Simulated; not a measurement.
# V_P (0) in a 54-atom cell of BP (F-43m)

Wanted: the geometry of V_P at charge 0 in BP (F-43m), and the states that it brings. We take a cell of 54 host atoms with 1 P taken out.

Calculated with an electronic-structure code; plane-wave PAW DFT, r2SCAN and PBEsol; relaxation and single points of a defect supercell.

### Step 1. Set-up

The cell holds 53 atoms: 27 B and 26 P. Its edges and angles: a = 9.623 Å, b = 9.623 Å, c = 9.623 Å, α = 60.0°, β = 60.0°, γ = 60.0°. It derives from BP (space group F-43m). Nearest the centre at fractional (0.250, 0.583, 0.583): B34 at 1.96 Å, B16 at 1.96 Å, B28 at 1.96 Å, B32 at 1.96 Å, P15 at 3.21 Å, P21 at 3.21 Å, P6 at 3.21 Å, P13 at 3.21 Å.

Coordinates:

```xyz
53
Lattice="0.0000 6.8048 6.8048 6.8048 0.0000 6.8048 6.8048 6.8048 0.0000" Properties=species:S:1:pos:R:3 pbc="T T T"
B     0.0000    0.0000    0.0000
P     3.4024    3.4024    3.4024
B     2.2683    2.2683    0.0000
P     5.6707    5.6707    3.4024
B     4.5365    4.5365    0.0000
P     7.9389    7.9389    3.4024
B     2.2683    0.0000    2.2683
P     5.6707    3.4024    5.6707
B     4.5365    2.2683    2.2683
B     6.8048    4.5365    2.2683
P    10.2072    7.9389    5.6707
B     4.5365    0.0000    4.5365
P     7.9389    3.4024    7.9389
B     6.8048    2.2683    4.5365
P    10.2072    5.6707    7.9389
B     9.0731    4.5365    4.5365
P    12.4755    7.9389    7.9389
B     0.0000    2.2683    2.2683
P     3.4024    5.6707    5.6707
B     2.2683    4.5365    2.2683
P     5.6707    7.9389    5.6707
B     4.5365    6.8048    2.2683
P     7.9389   10.2072    5.6707
B     2.2683    2.2683    4.5365
P     5.6707    5.6707    7.9389
B     4.5365    4.5365    4.5365
P     7.9389    7.9389    7.9389
B     6.8048    6.8048    4.5365
P    10.2072   10.2072    7.9389
B     4.5365    2.2683    6.8048
P     7.9389    5.6707   10.2072
B     6.8048    4.5365    6.8048
P    10.2072    7.9389   10.2072
B     9.0731    6.8048    6.8048
P    12.4755   10.2072   10.2072
B     0.0000    4.5365    4.5365
P     3.4024    7.9389    7.9389
B     2.2683    6.8048    4.5365
P     5.6707   10.2072    7.9389
B     4.5365    9.0731    4.5365
P     7.9389   12.4755    7.9389
B     2.2683    4.5365    6.8048
P     5.6707    7.9389   10.2072
B     4.5365    6.8048    6.8048
P     7.9389   10.2072   10.2072
B     6.8048    9.0731    6.8048
P    10.2072   12.4755   10.2072
B     4.5365    4.5365    9.0731
P     7.9389    7.9389   12.4755
B     6.8048    6.8048    9.0731
P    10.2072   10.2072   12.4755
B     9.0731    9.0731    9.0731
P    12.4755   12.4755   12.4755
```

The host's dielectric constants go in as inputs: 9.31 for the electrons alone, 9.42 with the ions, computed on the host (DFPT, PBEsol, on the r2SCAN cell), and a cell off the functional's own equilibrium shifts the ionic part.

The cell's shortest repeat is 9.6 Å.

Spin is on, and the cell's moment is fixed at 1 μB.

### Step 2. Relaxation, r2SCAN

Each atom starts 0.05 Å or so off its site in a random direction: a symmetric start keeps its symmetry, and would miss off-centre moves and Jahn–Teller distortions. Forces are taken on a 2×2×2 shifted mesh. The electron count is odd, so at least one spin is unpaired; this run locks the moment at 1 μB.

The input, q0_M1.relax/input.yaml:

```yaml
crystal:
  lattice:
    - [0.0, 2.26826757, 2.26826757]
    - [2.26826757, 0.0, 2.26826757]
    - [2.26826757, 2.26826757, 0.0]
  atoms:
    - { symbol: B, position: [0.0, 0.0, 0.0] }
    - { symbol: P, position: [0.75, 0.75, 0.75] }
  supercell: [3, 3, 3]
  defects: [{ vacancy: 9 }]
basis:
  ecutwfc: 500
  xc_grid: 2
hamiltonian:
  xc: r2scan
kpoints:
  mp_grid: { grid: [2, 2, 2], shift: [0.5, 0.5, 0.5] }
magnetization:
  spin_polarized: true
  initial_magnetization: 1
  spin_locking: { lock_magnetization: hard }
scf:
  occupations: { method: fixed }
  max_iter: 60
output:
  forces: true
  charged_corrections: { epsilon: 9.31, static_epsilon: 9.42 }
relax:
  f_tol: 0.02
  max_steps: 80
  random_displacement: { amplitude: 0.05, seed: 3614 }
checkpoint:
  write: "../q0_M1.relax.run"
  compress: false
  write_wavefunctions: true
  write_every: 100000
```

Run with:

```sh
$ dft run input.yaml --threads 4 --pin off --max-ram 7536MiB --backend cpu --events-out ev --progress --plain --runs-dir out
```

Numbers of over 12 decimals in the logs are rounded to 6 here.

The program printed:

```text
[... repeated set-up lines and file paths are left out, and long positions are rounded to six places ...]
Warning: This run holds its total moment fixed (magnetization.spin_locking.lock_magnetization: hard) and mixes its density by anderson or broyden (scf.mixing.algorithm, typed or taken by auto). [...]
Engine: dft, aarch64-unknown-linux-gnu
Pseudopotentials: kind: paw
Pseudopotential: B, paw, valence charge 3, recommended cutoff 500 eV (meta_gga), B.paw
Pseudopotential: P, paw, valence charge 5, recommended cutoff 500 eV (meta_gga), P.paw
Functional definition: r2SCAN
  parameter k0 = 0.174
  parameter k1 = 0.065
  parameter a1 = 4.9479
  exchange = r2scan_x(k0 = k0, k1 = k1, a1 = a1)
  correlation = r2scan_c
Crystal: 53 atoms, lattice volume = 630.197 Å³
Basis set: ecut = 500 eV, 16049 PW (Γ), exchange–correlation on 144×144×144 points (8 copies of the dense FFT grid, shifted against one another)
Bands: 159, of which v1, the nominal top of the filled ones, is band 106 counted from 1 (105 counted from 0)
Symmetry: 1 space group operations
k-points: 4 of 8 (time reversal used)
Non-local potential: B, projectors of the file, l = 0: 2, l = 1: 2, l = 2: 1
Non-local potential: P, projectors of the file, l = 0: 2, l = 1: 2, l = 2: 2
PAW form: soft (Blöchl's): semilocal exchange-correlation on the pseudo side does not see the compensation charge
PAW frozen core: B, regenerated for the run's functional (the file was generated under x = pbe(κ = 0.804, μ = 0.219515), c = pbe(β = 0.066725))
PAW frozen core: P, regenerated for the run's functional (the file was generated under x = pbe(κ = 0.804, μ = 0.219515), c = pbe(β = 0.066725))
PAW one-centre angular grid: B, 302 points (default); XC on 160 Gauss nodes
PAW one-centre angular grid: P, 302 points (default); XC on 160 Gauss nodes
Initial density: superposition of atomic densities (chi_scale 0.1, normalization cell)
Starting moments: Σ|m| = 1 μB on 53 of 53 sites
Initial wavefunctions: pseudopotential atomic-orbital guess
Functional: x = r2scan, c = r2scan; τ floored in thin density (d = 2e-4 eV/Å³)
SCF iter   1: F=—  HF=-23993.189703 eV  |F-HF|=—  |Δ(HF+E_count)|=         —  Δρ=4.21e-2 (↑4.18e-2 ↓4.21e-2)  dr2=4.54e1  dr2_τ=1.30e0  dr2_m=3.66e-2  M=1.000 μB ∫|m|=1.005 μB  β_m=1.20  ethr=3.10e-3  ⟨swp⟩=5.0  Hψ=4516  notcnv=0  defer=398
preconditioner: auto → Resta (q_TF=auto, 2.273 Å⁻¹)  ε∞=4.5  [insulator: Δε(μ)=0.192 eV  Ē_g=11.511 eV  n_scr=136 (ndim 8)  ℏωp=21.5 eV  f_vac=0.000  ε∞_Penn≈4.5]
spin=Collinear: Resta preconditioning applied to the charge; magnetization (m = ρ↑ − ρ↓) channel mixes plain (no charge-response kernel on spin).
SCF iter   2: F=—  HF=-23986.993235 eV  |F-HF|=—  |Δ(HF+E_count)|=    6.20e0  Δρ=2.91e-2 (↑2.90e-2 ↓2.91e-2)  dr2=2.07e1  dr2_τ=3.71e-2  dr2_m=1.39e-3  M=1.000 μB ∫|m|=1.115 μB  β_m=1.20  ethr=3.10e-3  ⟨swp⟩=2.4  Hψ=1990  notcnv=0  defer=400  κ⁻¹=1.0e0(r=1)
SCF iter   3: F=—  HF=-23983.856755 eV  |F-HF|=—  |Δ(HF+E_count)|=    3.14e0  Δρ=9.89e-3 (↑9.89e-3 ↓9.85e-3)  dr2=2.20e0  dr2_τ=8.53e-3  dr2_m=8.20e-4  M=1.000 μB ∫|m|=1.228 μB  β_m=1.20  ethr=3.10e-3  ⟨swp⟩=2.2  Hψ=1773  notcnv=0  defer=403  κ⁻¹=5.6e-2(r=2)
SCF iter   4: F=—  HF=-23983.819545 eV  |F-HF|=—  |Δ(HF+E_count)|=   3.72e-2  Δρ=4.93e-3 (↑4.93e-3 ↓4.87e-3)  dr2=6.16e-1  dr2_τ=1.53e-3  dr2_m=1.22e-4  M=1.000 μB ∫|m|=1.209 μB  β_m=1.20  ethr=1.04e-3  ⟨swp⟩=2.4  Hψ=1420  notcnv=0  defer=411  κ⁻¹=7.2e-3(r=3)
SCF iter   5: F=—  HF=-23983.794568 eV  |F-HF|=—  |Δ(HF+E_count)|=   2.50e-2  Δρ=1.05e-3 (↑1.05e-3 ↓9.39e-4)  dr2=1.50e-2  dr2_τ=5.17e-4  dr2_m=2.96e-4  M=1.000 μB ∫|m|=1.171 μB  β_m=1.20  ethr=2.92e-4  ⟨swp⟩=2.8  Hψ=1748  notcnv=0  defer=411  κ⁻¹=1.2e-4(r=4)
SCF iter   6: F=—  HF=-23983.797922 eV  |F-HF|=—  |Δ(HF+E_count)|=   3.35e-3  Δρ=6.60e-4 (↑6.34e-4 ↓6.60e-4)  dr2=6.18e-3  dr2_τ=1.56e-4  dr2_m=2.70e-5  M=1.000 μB ∫|m|=1.204 μB  β_m=1.20  ethr=7.11e-6  ⟨swp⟩=3.2  Hψ=1602  notcnv=0  defer=407  κ⁻¹=9.4e-5(r=5)
SCF iter   7: F=—  HF=-23983.800668 eV  |F-HF|=—  |Δ(HF+E_count)|=   2.75e-3  Δρ=2.39e-4 (↑2.10e-4 ↓2.39e-4)  dr2=7.51e-4  dr2_τ=1.30e-5  dr2_m=2.50e-5  M=1.000 μB ∫|m|=1.218 μB  β_m=1.20  ethr=2.93e-6  ⟨swp⟩=2.9  Hψ=2079  notcnv=0  defer=412  κ⁻¹=1.5e-5(r=6)
SCF iter   8: F=—  HF=-23983.801219 eV  |F-HF|=—  |Δ(HF+E_count)|=   5.51e-4  Δρ=8.85e-5 (↑8.85e-5 ↓8.34e-5)  dr2=1.26e-4  dr2_τ=1.49e-6  dr2_m=1.23e-6  M=1.000 μB ∫|m|=1.201 μB  β_m=1.20  ethr=3.56e-7  ⟨swp⟩=2.5  Hψ=1666  notcnv=0  defer=412  κ⁻¹=4.6e-6(r=7)
SCF iter   9: F=—  HF=-23983.801270 eV  |F-HF|=—  |Δ(HF+E_count)|=   5.03e-5  Δρ=2.60e-5 (↑2.28e-5 ↓2.60e-5)  dr2=1.19e-5  dr2_τ=3.37e-7  dr2_m=5.39e-7  M=1.000 μB ∫|m|=1.199 μB  β_m=1.20  ethr=5.95e-8  ⟨swp⟩=2.2  Hψ=1633  notcnv=0  defer=412  κ⁻¹=6.3e-7(r=8)
SCF iter  10: F=—  HF=-23983.801267 eV  |F-HF|=—  |Δ(HF+E_count)|=   2.91e-6  Δρ=1.24e-5 (↑1.17e-5 ↓1.24e-5)  dr2=2.99e-6  dr2_τ=1.05e-7  dr2_m=3.72e-8  M=1.000 μB ∫|m|=1.200 μB  β_m=1.20  ethr=4.74e-9  ⟨swp⟩=4.5  Hψ=3131  notcnv=0  κ⁻¹=1.1e-7(r=8)
SCF iter  11: F=-23983.801265 eV  HF=-23983.801265 eV  |F-HF|=1.44e-7  |Δ(HF+E_count)|=   1.78e-6  Δρ=6.18e-6 (↑6.18e-6 ↓5.14e-6)  dr2=7.58e-7  dr2_τ=1.67e-8  dr2_m=1.42e-8  M=1.000 μB ∫|m|=1.201 μB  ethr=1.41e-9  ⟨swp⟩=4.0  Hψ=2866  notcnv=0
SCF 1 converged in 11 iterations: F = -23983.801265 eV  dr2 = 7.58e-7
  greatest PAW one-centre occupation: 0.776 electrons in one spin orbital (limit 2), on the P atom at site 52 (counted from 0), in its partial waves of l = 0
relax step   1: F+E_penalty+E_count = -23983.80126516 eV  Δ(F+E_penalty+E_count) = +0.000e0 eV  max|allowed force component| = 1.747e0 eV/Å  Δτ_max = 0.0000 Å  (11 SCF iters, dr2 threshold 1.00e-5 eV, accepted)
[... the SCF cycles and remarks between the steps are left out from here to the last step ...]
relax step   2: F+E_penalty+E_count = -23985.24783894 eV  Δ(F+E_penalty+E_count) = -1.447e0 eV  max|allowed force component| = 9.236e-1 eV/Å  Δτ_max = 0.0971 Å  (8 SCF iters, dr2 threshold 1.00e-4 eV, accepted)
relax step   3: F+E_penalty+E_count = -23985.63027500 eV  Δ(F+E_penalty+E_count) = -3.824e-1 eV  max|allowed force component| = 8.790e-2 eV/Å  Δτ_max = 0.0858 Å  (8 SCF iters, dr2 threshold 5.33e-5 eV, accepted)
relax step   4: F+E_penalty+E_count = -23985.63187100 eV  Δ(F+E_penalty+E_count) = -1.596e-3 eV  max|allowed force component| = 3.662e-2 eV/Å  Δτ_max = 0.0250 Å  (9 SCF iters, dr2 threshold 4.83e-7 eV, accepted)
SCF iter   1: F=—  HF=-23985.632563 eV  |F-HF|=—  |Δ(HF+E_count)|=         —  Δρ=2.22e-4 (↑2.01e-4 ↓2.22e-4)  dr2=1.24e-3  dr2_τ=1.23e-4  dr2_m=1.48e-5  M=1.000 μB ∫|m|=1.185 μB  β_m=1.20  ethr=6.12e-6  ⟨swp⟩=5.9  Hψ=2573  notcnv=0  defer=411
SCF iter   2: F=—  HF=-23985.633034 eV  |F-HF|=—  |Δ(HF+E_count)|=   4.71e-4  Δρ=1.46e-4 (↑1.46e-4 ↓1.45e-4)  dr2=5.03e-4  dr2_τ=9.52e-7  dr2_m=8.42e-7  M=1.000 μB ∫|m|=1.185 μB  β_m=1.20  ethr=5.88e-7  ⟨swp⟩=3.1  Hψ=1905  notcnv=0  defer=411  κ⁻¹=1.0e0(r=1)
SCF iter   3: F=—  HF=-23985.632970 eV  |F-HF|=—  |Δ(HF+E_count)|=   6.35e-5  Δρ=7.07e-5 (↑7.07e-5 ↓6.88e-5)  dr2=9.11e-5  dr2_τ=2.55e-7  dr2_m=2.75e-7  M=1.000 μB ∫|m|=1.186 μB  β_m=1.20  ethr=2.39e-7  ⟨swp⟩=2.6  Hψ=1506  notcnv=0  defer=411  κ⁻¹=1.4e-1(r=2)
SCF iter   4: F=—  HF=-23985.632765 eV  |F-HF|=—  |Δ(HF+E_count)|=   2.05e-4  Δρ=2.79e-5 (↑2.79e-5 ↓2.69e-5)  dr2=1.66e-5  dr2_τ=4.72e-8  dr2_m=8.53e-8  M=1.000 μB ∫|m|=1.186 μB  β_m=1.20  ethr=4.32e-8  ⟨swp⟩=2.6  Hψ=1751  notcnv=0  defer=411  κ⁻¹=1.1e-2(r=3)
SCF iter   5: F=—  HF=-23985.632766 eV  |F-HF|=—  |Δ(HF+E_count)|=   1.40e-6  Δρ=9.44e-6 (↑7.83e-6 ↓9.44e-6)  dr2=1.76e-6  dr2_τ=8.41e-9  dr2_m=5.00e-8  M=1.000 μB ∫|m|=1.186 μB  β_m=1.20  ethr=7.86e-9  ⟨swp⟩=2.9  Hψ=1509  notcnv=0  defer=411  κ⁻¹=1.7e-3(r=4)
SCF iter   6: F=—  HF=-23985.632767 eV  |F-HF|=—  |Δ(HF+E_count)|=   6.96e-7  Δρ=4.78e-6 (↑4.46e-6 ↓4.78e-6)  dr2=5.42e-7  dr2_τ=1.63e-9  dr2_m=8.27e-9  M=1.000 μB ∫|m|=1.186 μB  β_m=1.20  ethr=8.33e-10  ⟨swp⟩=2.9  Hψ=1462  notcnv=0  defer=411  κ⁻¹=5.7e-4(r=5)
SCF iter   7: F=—  HF=-23985.632767 eV  |F-HF|=—  |Δ(HF+E_count)|=   1.97e-7  Δρ=1.88e-6 (↑1.88e-6 ↓1.72e-6)  dr2=7.20e-8  dr2_τ=4.47e-10  dr2_m=2.48e-9  M=1.000 μB ∫|m|=1.186 μB  β_m=1.20  ethr=4.74e-11  ⟨swp⟩=3.0  Hψ=4142  notcnv=0  κ⁻¹=7.8e-5(r=6)
SCF iter   8: F=-23985.632767 eV  HF=-23985.632767 eV  |F-HF|=1.10e-8  |Δ(HF+E_count)|=   5.17e-8  Δρ=8.49e-7 (↑8.49e-7 ↓8.08e-7)  dr2=1.75e-8  dr2_τ=1.09e-10  dr2_m=1.49e-10  M=1.000 μB ∫|m|=1.186 μB  ethr=3.41e-11  ⟨swp⟩=4.5  Hψ=2980  notcnv=0
SCF 5 converged in 8 iterations: F = -23985.632767 eV  dr2 = 1.75e-8
relax step   5: F+E_penalty+E_count = -23985.63276739 eV  Δ(F+E_penalty+E_count) = -8.964e-4 eV  max|allowed force component| = 9.238e-3 eV/Å  Δτ_max = 0.0097 Å  (8 SCF iters, accepted)
NSCF: frozen V_eff on 4 k-points
the band table was solved once a step of the walk had ended and its energy, with any forces and stress, was formed, with the checks that follow a solve (7535 applications of the Hamiltonian). They found nothing against the state; [...]
iter 1 solved again at ethr=8.26e-12 eV; its pass at ethr=3.10e-3 eV (dr2=1.74e-8 eV) is discarded
SCF iter   1: F=—  HF=-23985.632767 eV  |F-HF|=—  |Δ(HF+E_count)|=         —  Δρ=8.48e-7 (↑8.48e-7 ↓8.08e-7)  dr2=1.74e-8  dr2_τ=1.09e-10  dr2_m=1.48e-10  M=1.000 μB ∫|m|=1.186 μB  β_m=1.20  ethr=8.26e-12  ⟨swp⟩=1.0  Hψ=3536  notcnv=0
SCF iter   2: F=-23985.632767 eV  HF=-23985.632767 eV  |F-HF|=8.21e-9  |Δ(HF+E_count)|=   6.18e-9  Δρ=6.32e-7 (↑6.32e-7 ↓6.21e-7)  dr2=9.71e-9  dr2_τ=5.33e-11  dr2_m=1.16e-11  M=1.000 μB ∫|m|=1.186 μB  ethr=8.26e-12  ⟨swp⟩=3.0  Hψ=2165  notcnv=0
SCF 6 converged in 2 iterations: F = -23985.632767 eV  dr2 = 9.71e-9
NSCF: frozen V_eff on 4 k-points
the band table was solved once a step of the walk had ended and its energy, with any forces and stress, was formed, with the checks that follow a solve (4752 applications of the Hamiltonian). They found nothing against the state; [...]
SCF converged after 2 iterations
Stability not checked: this state was not tested for a lower state beside it, because the mixer in use, unlike msr1, does not test its closes by its own steps (another_mixer; see scf.mixing.algorithm and scf.lower_state_search)
Magnetization: 1.0000 μB (106.0000 up, 105.0000 down)
Absolute magnetization: 1.1892 μB (∫|ρ↑−ρ↓|, with the PAW one-centre terms)
Spin contamination: 0.0185 ħ² per cell (⟨S²⟩ above its minimum at these occupations)
Per-site moments (μB) at R_I (Å): [(0.00199979, 0.810092), (-0.000775313, 0.810192), (0.00322427, 0.808311), [... 50 left out ...]
Free energy (F): -23985.632767 eV
Harris-Foulkes:  -23985.632767 eV  (|F-HF|=8.21e-9)
Internal energy: -23985.632767 eV  (E = F + TS)
E sigma→0 (E₀):  -23985.632767 eV
Fermi energy:    9.976947 (↑ 9.976947, ↓ 8.691329) eV
--- Per-component energies (eV) ---
  E_band       = 434.601167
  E_kinetic    = 3194.108334
  E_local      = -2009.042714  (includes V_loc(G=0)·N_el)
  E_nonlocal   = 1161.911917
  E_hartree    = 540.429569
  E_xc         = -2394.084974
  E_vxc        = -2844.646146  (∫ρ·V_xc dr)
  E_paw        = -17131.545300  (= ΣΔE_a)
  E_vpaw       = -278.765821  (= ΣTr[D̂ρ^β])
  E_aug_tail   = -0.000027  (compensation charges beyond the density's cutoff)
  E_vtau       = 130.176609  (kinetic-family band-sum trace: ∫τ·v_τ [+ j·A + Jᵃ·Aᵃ] dr)
  E_ewald      = -7344.549741
  E_core_change = -2.859832  (= ΣΔE_core)
  E_smearing   = -0.000000  (= −TS)
  E_closure    = 0.000000  (closes the sum)
  Σ components = -23985.632767   (vs F -23985.632767, Δ=0.00e0)
--- Forces (eV/Å), atoms counted from 1 ---
  atom   1  B      0.00029808     0.00057508     0.00086887
  atom   2  P      0.00162341    -0.00159523    -0.00405992
  [... 3 atoms left out ...]
  atom   6  P      0.00747922     0.00695767    -0.00744490
  [... 4 atoms left out ...]
  atom  11  P      0.00217527     0.00219032    -0.00364100
  [... 1 atom left out ...]
  atom  13  P      0.00140443    -0.00003348    -0.00023356
  [... 1 atom left out ...]
  atom  15  P      0.00159990    -0.00241566     0.00205817
  atom  16  B      0.00381142    -0.00359926    -0.00042560
  [... 10 atoms left out ...]
  atom  27  P     -0.00237253     0.00129949     0.00289067
  atom  28  B      0.00000350    -0.00281587     0.00137313
  [... 3 atoms left out ...]
  atom  32  B     -0.00286313    -0.00460847     0.00328374
  [... 1 atom left out ...]
  atom  34  B      0.00516207     0.00527270     0.00590824
  [... 16 atoms left out ...]
  atom  51  P      0.00019264    -0.00053261    -0.00022839
  [... 2 atoms left out ...]
  max |Σ_I F_I| component: 1.36e-3 eV/Å
--- Band table (eV; the first three rows and the last of 8) ---
  k-point 0 ↑: bands = ["-7.2222", "-6.2072", "-5.5903", "-5.5902", [... 151 left out ...] "15.1088", "15.4861", "15.4862", "15.7146"]
  k-point 1 ↑: bands = ["-6.8874", "-6.5383", "-6.1944", "-5.9071", [... 151 left out ...] "15.2058", "15.3041", "15.3150", "15.5019"]
  [... further k-points left out ...]
--- Relaxed structure (5 steps of the walk, 5 accepted, 0 SCFs on fresh bases) ---
  F+E_penalty+E_count = -23985.63276739 eV   max|allowed force component| = 9.238e-3 eV/Å
  atoms:
    - { symbol: B, position: [-0.000163, 0.000519, -0.000248] }
    - { symbol: P, position: [0.249943, 0.250412, 0.249613] }
    [... 3 atoms left out ...]
    - { symbol: P, position: [0.249363, 0.253277, 0.914727] }
    [... 4 atoms left out ...]
    - { symbol: P, position: [0.249498, 0.583309, 0.914876] }
    [... 1 atom left out ...]
    - { symbol: P, position: [0.249346, 0.915579, 0.252454] }
    [... 1 atom left out ...]
    - { symbol: P, position: [0.249491, 0.915677, 0.582523] }
    - { symbol: B, position: [-0.018282, 0.673180, 0.672392] }
    [... 10 atoms left out ...]
    - { symbol: P, position: [0.581851, 0.583295, 0.582535] }
    - { symbol: B, position: [0.339384, 0.315450, 0.672419] }
    [... 3 atoms left out ...]
    - { symbol: B, position: [0.339342, 0.673176, 0.314771] }
    [... 1 atom left out ...]
    - { symbol: B, position: [0.340124, 0.673950, 0.673156] }
    [... 16 atoms left out ...]
    - { symbol: P, position: [0.919434, 0.915582, 0.582372] }
    [... 2 atoms left out ...]
```

It took 4.5 min on 4 threads of Arm Neoverse V2, shared host; peak memory 3.5 GiB.

Relaxation path:

```csv
step,energy less that of the first step (eV),largest force component (eV/Å)
1,0.0000,1.7466
2,-1.4466,0.9236
3,-1.8290,0.0879
4,-1.8306,0.0366
5,-1.8315,0.0092
```

The atoms that moved most (Å, from the sites as typed, ahead of the random displacement, the mean shift of all atoms taken out):

```csv
atom,dx,dy,dz,length
B34,0.093,0.092,0.093,0.160
B28,-0.084,0.082,-0.084,0.144
B16,0.082,-0.083,-0.083,0.144
B32,-0.083,-0.083,0.082,0.143
P4,0.015,-0.010,0.015,0.023
P45,-0.010,0.015,0.015,0.023
P8,0.014,0.014,-0.010,0.023
P6,0.008,-0.015,0.015,0.023
```

The largest force component ends at 0.0092 eV/Å, within the tolerance of 0.02 eV/Å. The energy fell by 1.83 eV, counted from the randomly displaced start.

The atoms nearest to the centre after the run:

```csv
atom,distance (Å)
B28,2.105
B16,2.108
B32,2.110
B34,2.126
P6,3.183
P4,3.184
P21,3.184
P47,3.185
P45,3.186
P11,3.188
P8,3.188
P25,3.188
P51,3.189
P27,3.190
P13,3.191
P15,3.192
```

(Continued in part 2 of 2.)

[Logs are printed without paths, hosts, clocks, repeated set-up lines and the standing remarks that a program may print on its own settings, such as how far it seeks lower states.]

[Hosts, paths, dates, database ids (printed as entryN), source tags and the programs' standing remarks are cut or masked in the printed files.]

[A defect's name tells the site on which it was built; relaxed atoms can leave that site.]

[For some hosts the program warned that the k-mesh of the response run may be too coarse for force constants and the static dielectric constant; such warnings are not shown here.]
